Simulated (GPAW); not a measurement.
Consider Al (Aluminum, Fm-3m).

```cif
data_structure
_symmetry_space_group_name_H-M 'P 1'
_symmetry_Int_Tables_number 1
_cell_length_a 2.8635
_cell_length_b 2.8635
_cell_length_c 2.8635
_cell_angle_alpha 60.000
_cell_angle_beta 60.000
_cell_angle_gamma 60.000
_cell_volume 16.60
loop_
_atom_site_label
_atom_site_type_symbol
_atom_site_fract_x
_atom_site_fract_y
_atom_site_fract_z
_atom_site_occupancy
Al1 Al 0.00000 0.00000 0.00000 1
```

Absorber: atom 1, with 12 Al at 2.86 Å (cuboctahedral, site symmetry m-3m). Method: GPAW, PBE, excited-electron core hole (neutral cell), 8-atom cell with 5.7 Å between holes, 7×7×7 k points, dipole transitions, Gaussian full width 0.9 eV up to 4 eV, rising linearly to 3.5 eV at 25 eV.

**Question.** What does the Al K edge look like?

Main maxima up to 24 eV above the zero (height): 2.8 eV (1.12), 4.3 eV (1.60) and 11.8 eV (1.21). A K edge sees empty p states on the absorber. The total-energy difference is 1570.97 eV. One term is added: -13.99 eV, since the hole is spin-paired here and a spin-polarised one costs that much less in the free atom (computed apart). The photon energy is then 1556.98 eV. The tabulated edge of the element is 1559 eV. The functional leaves an error of a few eV in such absolute values.

The Al K spectrum (energy from the lowest empty level; intensity scaled to a mean of 1 over the first 20 eV):

| E (eV) | intensity |
| --- | --- |
| -2.00 | 0.00 |
| -1.25 | 0.00 |
| -0.50 | 0.08 |
| 0.25 | 0.55 |
| 1.00 | 0.88 |
| 1.75 | 0.95 |
| 2.50 | 1.10 |
| 3.25 | 1.08 |
| 4.00 | 1.48 |
| 4.75 | 1.43 |
| 5.50 | 1.33 |
| 6.25 | 1.17 |
| 7.00 | 0.99 |
| 7.75 | 0.91 |
| 8.50 | 0.92 |
| 9.25 | 0.90 |
| 10.00 | 0.95 |
| 10.75 | 1.05 |
| 11.50 | 1.20 |
| 12.25 | 1.17 |
| 13.00 | 1.08 |
| 13.75 | 1.07 |
| 14.50 | 1.01 |
| 15.25 | 0.91 |
| 16.00 | 0.88 |
| 16.75 | 0.86 |
| 17.50 | 0.80 |
| 18.25 | 0.73 |
| 19.00 | 0.70 |
| 19.75 | 0.68 |
| 20.50 | 0.64 |
| 21.25 | 0.58 |
| 22.00 | 0.51 |
| 22.75 | 0.44 |
| 23.50 | 0.37 |
| 24.25 | 0.31 |
| 25.00 | 0.26 |
| 25.75 | 0.24 |
| 26.50 | 0.24 |
| 27.25 | 0.27 |
| 28.00 | 0.36 |
| 28.75 | 0.50 |

The holes are only 5.7 Å apart, so the shape is probably not converged with cell size; no larger cell was run here. The structure is a published determination, not relaxed.

What the underlying runs cost (GPAW, PBE, Al, cutoff 430 eV), all on 4 MPI ranks of Arm Neoverse V1, shared host:

| run | atoms | k-mesh | spectrum's k-mesh | empty bands | core hole | wall time |
| --- | --- | --- | --- | --- | --- | --- |
| SCF | 1 | 10×10×10 | – | – | – | 3.4 s |
| core-level spectrum | 8 | 5×5×5 | 7×7×7 | 82 | XCH | 30 s |

[Banner, clock and machine lines of the logs are left out without a mark of their own.]

[Logs are printed without paths, hosts, clocks, repeated set-up lines and the standing remarks that a program may print on its own settings, such as how far it seeks lower states.]

[Hosts, paths, dates, database ids (printed as entryN), source tags and the programs' standing remarks are cut or masked in the printed files.]

[Lists of maxima count a maximum above −3 eV only where it reaches 4 % of the highest in the window and stands out from its surroundings by 2 % of it (1.5 % where it reaches 55 %); shoulders and weaker maxima are passed over, and of the rest the first, up to two pre-edge ones and the few strongest are named.]
